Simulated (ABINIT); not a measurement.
# CsH (Pm-3m): G0W0 in ABINIT against the bands in the screening, part 2 of 2

How does the gap of CsH (Pm-3m) converge in the bands in the screening?

ABINIT 10.8.3; LDA and many-body steps on it, plane waves. Known limits of the many-body steps: not at the basis limit; no spin-orbit coupling; coarse k mesh.

So far. Step 2 (Screening, 4×4×4 mesh, 13 bands, screening to 106.1 eV): Local fields lower ε∞ by 11 %. On a Γ-centred mesh this coarse the value itself is usually too large, while a short band sum pulls it down. Step 3 (13 bands): The gap on the mesh goes from 2.30 eV to 4.25 eV, a correction of +1.95 eV.

## Step 5: 27 bands

This step: G0W0 on LDA, plane waves, norm-conserving pseudopotentials.

Input file run.abi:

```
acell 3*1.0 Angstrom
rprim 
  3.818408540000 0.000000000000 0.000000000000
  0.000000000000 3.818408540000 0.000000000000
  0.000000000000 0.000000000000 3.818408540000
ntypat 2
znucl 55 1
natom 2
typat 1 2
xred 
  0.000000000000 0.000000000000 0.000000000000
  0.500000000000 0.500000000000 0.500000000000
pp_dirpath "pseudos"
pseudos "Cs.upf, H.upf"
ecut 31
ngkpt 4 4 4
nshiftk 1
shiftk 0 0 0
kptopt 1
chksymbreak 0
istwfk *1
occopt 1
irdwfk 1
optdriver 4
nband 27
gwcalctyp 0
ecutsigx 31
symsigma 1
nkptgw 3
kptgw 
  0.5000000000 0.5000000000 0.5000000000
  0.5000000000 0.0000000000 0.0000000000
  0.0000000000 0.0000000000 0.0000000000
bdgw 
  2 8
  3 7
  2 7
ecuteps 3.9
irdscr 1
ppmodel 1
indata_prefix "in"
outdata_prefix "out"
tmpdata_prefix "tmp"
```

Started as:

```console
> OMP_NUM_THREADS=1 mpirun -n 4 abinit run.abi > log
```

The program printed:

```text
.Version 10.8.3 of ABINIT. v10.8.2 released Aug 2026.

 Symmetries : space group Pm -3 m (#221); Bravais cP (primitive cubic)
[... echo of the input left out ...]
== DATASET  1 ==================================================================
-   mpi_nproc: 4, omp_nthreads: 1 (-1 if OMP is not activated)

--- !DatasetInfo
iteration_state: {dtset: 1, }
dimensions: {natom: 2, nkpt: 10, mband: 27, nsppol: 1, nspinor: 1, nspden: 1, mpw: 3136, }
cutoff_energies: {ecut:  31.0, pawecutdg:  -1.0, }
electrons: {nelect:   1.00000000E+01, charge:   0.00000000E+00, occopt:   1.00000000E+00, tsmear:   1.00000000E-02, }

 SIGMA: Calculation of the GW corrections

 Based on a program developped by R.W. Godby, V. Olevano, G. Onida, and L. Reining.
 Incorporated in ABINIT by V. Olevano, G.-M. Rignanese, and M. Torrent.
.Using double precision arithmetic ; gwpc =  8

[... cell and pseudopotentials left out ...]
--------------------------------------------------------------------------------

 ==== K-mesh for the wavefunctions ====
 Number of points in the irreducible wedge :    10
[... list of points left out ...]
 Together with 48 symmetry operations and time-reversal symmetry
 yields    64 points in the full Brillouin Zone.

 ==== Q-mesh for screening function ====
 Number of points in the irreducible wedge :    10
[... list of points left out ...]
 Together with 48 symmetry operations and time-reversal symmetry
 yields    64 points in the full Brillouin Zone.

 vcoul_init : cutoff-mode = AUXILIARY_FUNCTION
 q-points for optical limit:   1
     1)      0.000010    0.000020    0.000030
 setmesh: FFT mesh size selected  =    40x   40x   40
          total number of points  =        64000

 Number of electrons calculated from density =   10.0000; Expected =   10.0000
[...]
number of plane-waves for wavefunctions          3071
 number of bands                                    27
 number of q-points in IBZ                          10
 number of frequencies                               2
 number of real frequencies                          1
 number of imag frequencies                          1

 matrix elements of self-energy operator (all in [eV])

 Perturbative Calculation

--- !SelfEnergy_ee
iteration_state: {dtset: 1, }
kpoint     : [   0.500,    0.500,    0.500, ]
spin       : 1
KS_gap     :    2.488
QP_gap     :    4.370
Delta_QP_KS:    1.882
data: !SigmaeeData |
     Band     E0 <VxcDFT>   SigX SigC(E0)      Z dSigC/dE  Sig(E)    E-E0       E
        2  -6.265 -12.525 -17.202   3.087   0.775  -0.291 -13.757  -1.232  -7.497
        3  -6.265 -12.525 -17.202   3.087   0.775  -0.291 -13.757  -1.232  -7.497
        4  -6.265 -12.525 -17.202   3.087   0.775  -0.291 -13.757  -1.232  -7.497
[...]
--- !SelfEnergy_ee
iteration_state: {dtset: 1, }
kpoint     : [   0.500,    0.000,    0.000, ]
spin       : 1
KS_gap     :    2.559
QP_gap     :    4.544
Delta_QP_KS:    1.985
data: !SigmaeeData |
     Band     E0 <VxcDFT>   SigX SigC(E0)      Z dSigC/dE  Sig(E)    E-E0       E
[...]
--- !SelfEnergy_ee
iteration_state: {dtset: 1, }
kpoint     : [   0.000,    0.000,    0.000, ]
spin       : 1
KS_gap     :    5.220
QP_gap     :    7.488
Delta_QP_KS:    2.268
data: !SigmaeeData |
     Band     E0 <VxcDFT>   SigX SigC(E0)      Z dSigC/dE  Sig(E)    E-E0       E
[...]
6   5.759  -8.498  -3.789  -3.040   0.824  -0.214  -7.123   1.375   7.133
        7   5.759  -8.498  -3.789  -3.040   0.824  -0.214  -7.123   1.375   7.133

== END DATASET(S) ==============================================================
================================================================================

 -outvars: echo values of variables after computation  --------
           etotal      0.0000000000E+00
            nband          27
             nkpt          10
          spgroup         221
 [... the other variables as echoed above ...]

 Calculation completed.
```

It took 3.7 s on 4 MPI ranks of Arm Neoverse V2, shared host; peak memory 0.58 GiB; 15 s of CPU time.

This step gave:

```
G0W0 gap on the points computed              : 4.237 eV
starting gap on the mesh                     : 2.297 eV
k of the valence top                         : 0.5, 0.5, 0.5
k of the conduction bottom                   : 0.5, 0, 0
Z at the valence top                         : 0.775
Z at the conduction bottom                   : 0.83
least direct G0W0 gap on the computed points : 4.37 eV
```

Against the run before, the gap moves by −0.012 eV.

## Step 6: Screening, 4×4×4 mesh, 57 bands, screening to 106.1 eV

This step: RPA screening on LDA, plane waves, norm-conserving pseudopotentials.

run.abi: that of step 5 with these lines changed.

```diff
@@ -23,19 +23,8 @@
 irdwfk 1
-optdriver 4
-nband 27
-gwcalctyp 0
-ecutsigx 31
-symsigma 1
-nkptgw 3
-kptgw 
-  0.5000000000 0.5000000000 0.5000000000
-  0.5000000000 0.0000000000 0.0000000000
-  0.0000000000 0.0000000000 0.0000000000
-bdgw 
-  2 8
-  3 7
-  2 7
+optdriver 3
+nband 57
 ecuteps 3.9
-irdscr 1
-ppmodel 1
+inclvkb 2
+awtr 1
+symchi 1
 indata_prefix "in"
```

The program printed:

```text
.Version 10.8.3 of ABINIT. v10.8.2 released Aug 2026.

 Symmetries : space group Pm -3 m (#221); Bravais cP (primitive cubic)
[... echo of the input left out ...]
== DATASET  1 ==================================================================
-   mpi_nproc: 4, omp_nthreads: 1 (-1 if OMP is not activated)

--- !DatasetInfo
iteration_state: {dtset: 1, }
dimensions: {natom: 2, nkpt: 10, mband: 57, nsppol: 1, nspinor: 1, nspden: 1, mpw: 3136, }
cutoff_energies: {ecut:  31.0, pawecutdg:  -1.0, }
[...]
--------------------------------------------------------------------------------
[... chi0 elements left out ...]
 For q-point:  0.000010 0.000020 0.000030
  dielectric constant =   3.8374
  dielectric constant without local fields =   4.3588

  Average fulfillment of the sum rule on Im[epsilon] for q-point    1 :     79.29  [%]
[... wings left out ...]
  q-point number  2        q = ( 0.250000, 0.000000, 0.000000) [r.l.u.]
--------------------------------------------------------------------------------
[... chi0 elements left out ...]
  Average fulfillment of the sum rule on Im[epsilon] for q-point    2 :     98.63  [%]

 [... 8 further q-points ...]
```

It took 5.5 s on 4 MPI ranks; peak memory 0.55 GiB.

Numbers from this step:

```yaml
eps_infinity_with_local_fields_on_this_mesh_along_the_program_s_q_direction: 3.837
the_same_without_local_fields: 4.359
plasma_frequency: 15.74 eV
plane_waves_in_the_screening_matrix: 147
```

## Step 7: 57 bands

This step: G0W0 on LDA, plane waves, norm-conserving pseudopotentials.

run.abi: that of step 6 with these lines changed.

```diff
@@ -23,8 +23,19 @@
 irdwfk 1
-optdriver 3
-nband 57
+optdriver 4
+nband 27
+gwcalctyp 0
+ecutsigx 31
+symsigma 1
+nkptgw 3
+kptgw 
+  0.5000000000 0.5000000000 0.5000000000
+  0.5000000000 0.0000000000 0.0000000000
+  0.0000000000 0.0000000000 0.0000000000
+bdgw 
+  2 8
+  3 7
+  2 7
 ecuteps 3.9
-inclvkb 2
-awtr 1
-symchi 1
+irdscr 1
+ppmodel 1
 indata_prefix "in"
```

The program printed:

```text
.Version 10.8.3 of ABINIT. v10.8.2 released Aug 2026.

 Symmetries : space group Pm -3 m (#221); Bravais cP (primitive cubic)
[... echo of the input left out ...]
== DATASET  1 ==================================================================
-   mpi_nproc: 4, omp_nthreads: 1 (-1 if OMP is not activated)

--- !DatasetInfo
iteration_state: {dtset: 1, }
dimensions: {natom: 2, nkpt: 10, mband: 27, nsppol: 1, nspinor: 1, nspden: 1, mpw: 3136, }
cutoff_energies: {ecut:  31.0, pawecutdg:  -1.0, }
[...]
Band     E0 <VxcDFT>   SigX SigC(E0)      Z dSigC/dE  Sig(E)    E-E0       E
[...]
6   5.759  -8.498  -3.789  -3.116   0.823  -0.216  -7.187   1.310   7.069
        7   5.759  -8.498  -3.789  -3.116   0.823  -0.216  -7.187   1.310   7.069

== END DATASET(S) ==============================================================
================================================================================

 -outvars: echo values of variables after computation  --------
           etotal      0.0000000000E+00
            nband          27
             nkpt          10
          spgroup         221
 [... the other variables as echoed above ...]

 Calculation completed.
```

The job ended after 3.7 s (4 MPI ranks; peak memory 0.58 GiB).

This step gave:

```
G0W0 gap on the points computed              : 4.256 eV
starting gap on the mesh                     : 2.297 eV
k of the valence top                         : 0.5, 0.5, 0.5
k of the conduction bottom                   : 0.5, 0, 0
least direct G0W0 gap on the computed points : 4.382 eV
```

Against the run before, the gap moves by +0.019 eV.

## Step 8: The runs together

Times are wall times on 4 MPI ranks of Arm Neoverse V2, shared host, good to a factor of about two. A run's time includes the screening step that it read.

| run | mesh | bands | screening cutoff (eV) | DFT gap (eV) | gap on the mesh (eV) | direct (eV) | ε∞ used | time |
| --- | --- | --- | --- | --- | --- | --- | --- | --- |
| 13 bands | 4×4×4 | 27 | 106.1 | 2.297 | 4.249 | 4.392 | 3.80 | 6.3 s |
| 27 bands | 4×4×4 | 27 | 106.1 | 2.297 | 4.237 | 4.370 | 3.82 | 7.4 s |
| 57 bands | 4×4×4 | 27 | 106.1 | 2.297 | 4.256 | 4.382 | 3.84 | 9.3 s |

## Step 9: What came out

```yaml
13_bands: 4.249 eV
27_bands: 4.237 eV
57_bands: 4.256 eV
known_limits: not at the basis limit; no spin-orbit coupling; coarse k mesh
```

In words: The setting moved: bands in the screening. From 13 bands to 57 bands the gap moves by +0.01 eV. The last step still moves it by +0.019 eV. Bands and screening cutoff are coupled, so a series along one setting does not show full convergence. Bands and cutoff are finite, so the gap is not at the basis limit. The miss can reach some tenths of an eV and take either sign; the mesh is an error of its own. In the G0W0 runs levels were corrected at 3 k points alone, so a gap called «on the mesh» is the least over those, and an edge elsewhere would be missed. The 4×4×4 mesh is coarse for this cell, which bears on the long-range parts of exchange and screening. The many-body steps are scalar-relativistic: spin-orbit coupling is not in them.

[Paths, hosts, dates, memory and timing lines, banners, echoed tables and standing remarks are left out of the program output.]

[Logs are printed without paths, hosts, clocks, repeated set-up lines and the standing remarks that a program may print on its own settings, such as how far it seeks lower states.]

[Runs of the session that timed out or met a known fault of the program may be left out.]

[Hosts, paths, dates, database ids (printed as entryN), source tags and the programs' standing remarks are cut or masked in the printed files.]

[G0W0 gaps are taken among the corrected bands and points alone; a level outside them can change the order at an edge.]

[Where the unnamed code stands beside ABINIT at settings called matched, ABINIT's density can come from a denser mesh and the files from another edition; pairs whose starting gaps differed by over 0.03 eV were left out, so agreement reads better than it is.]
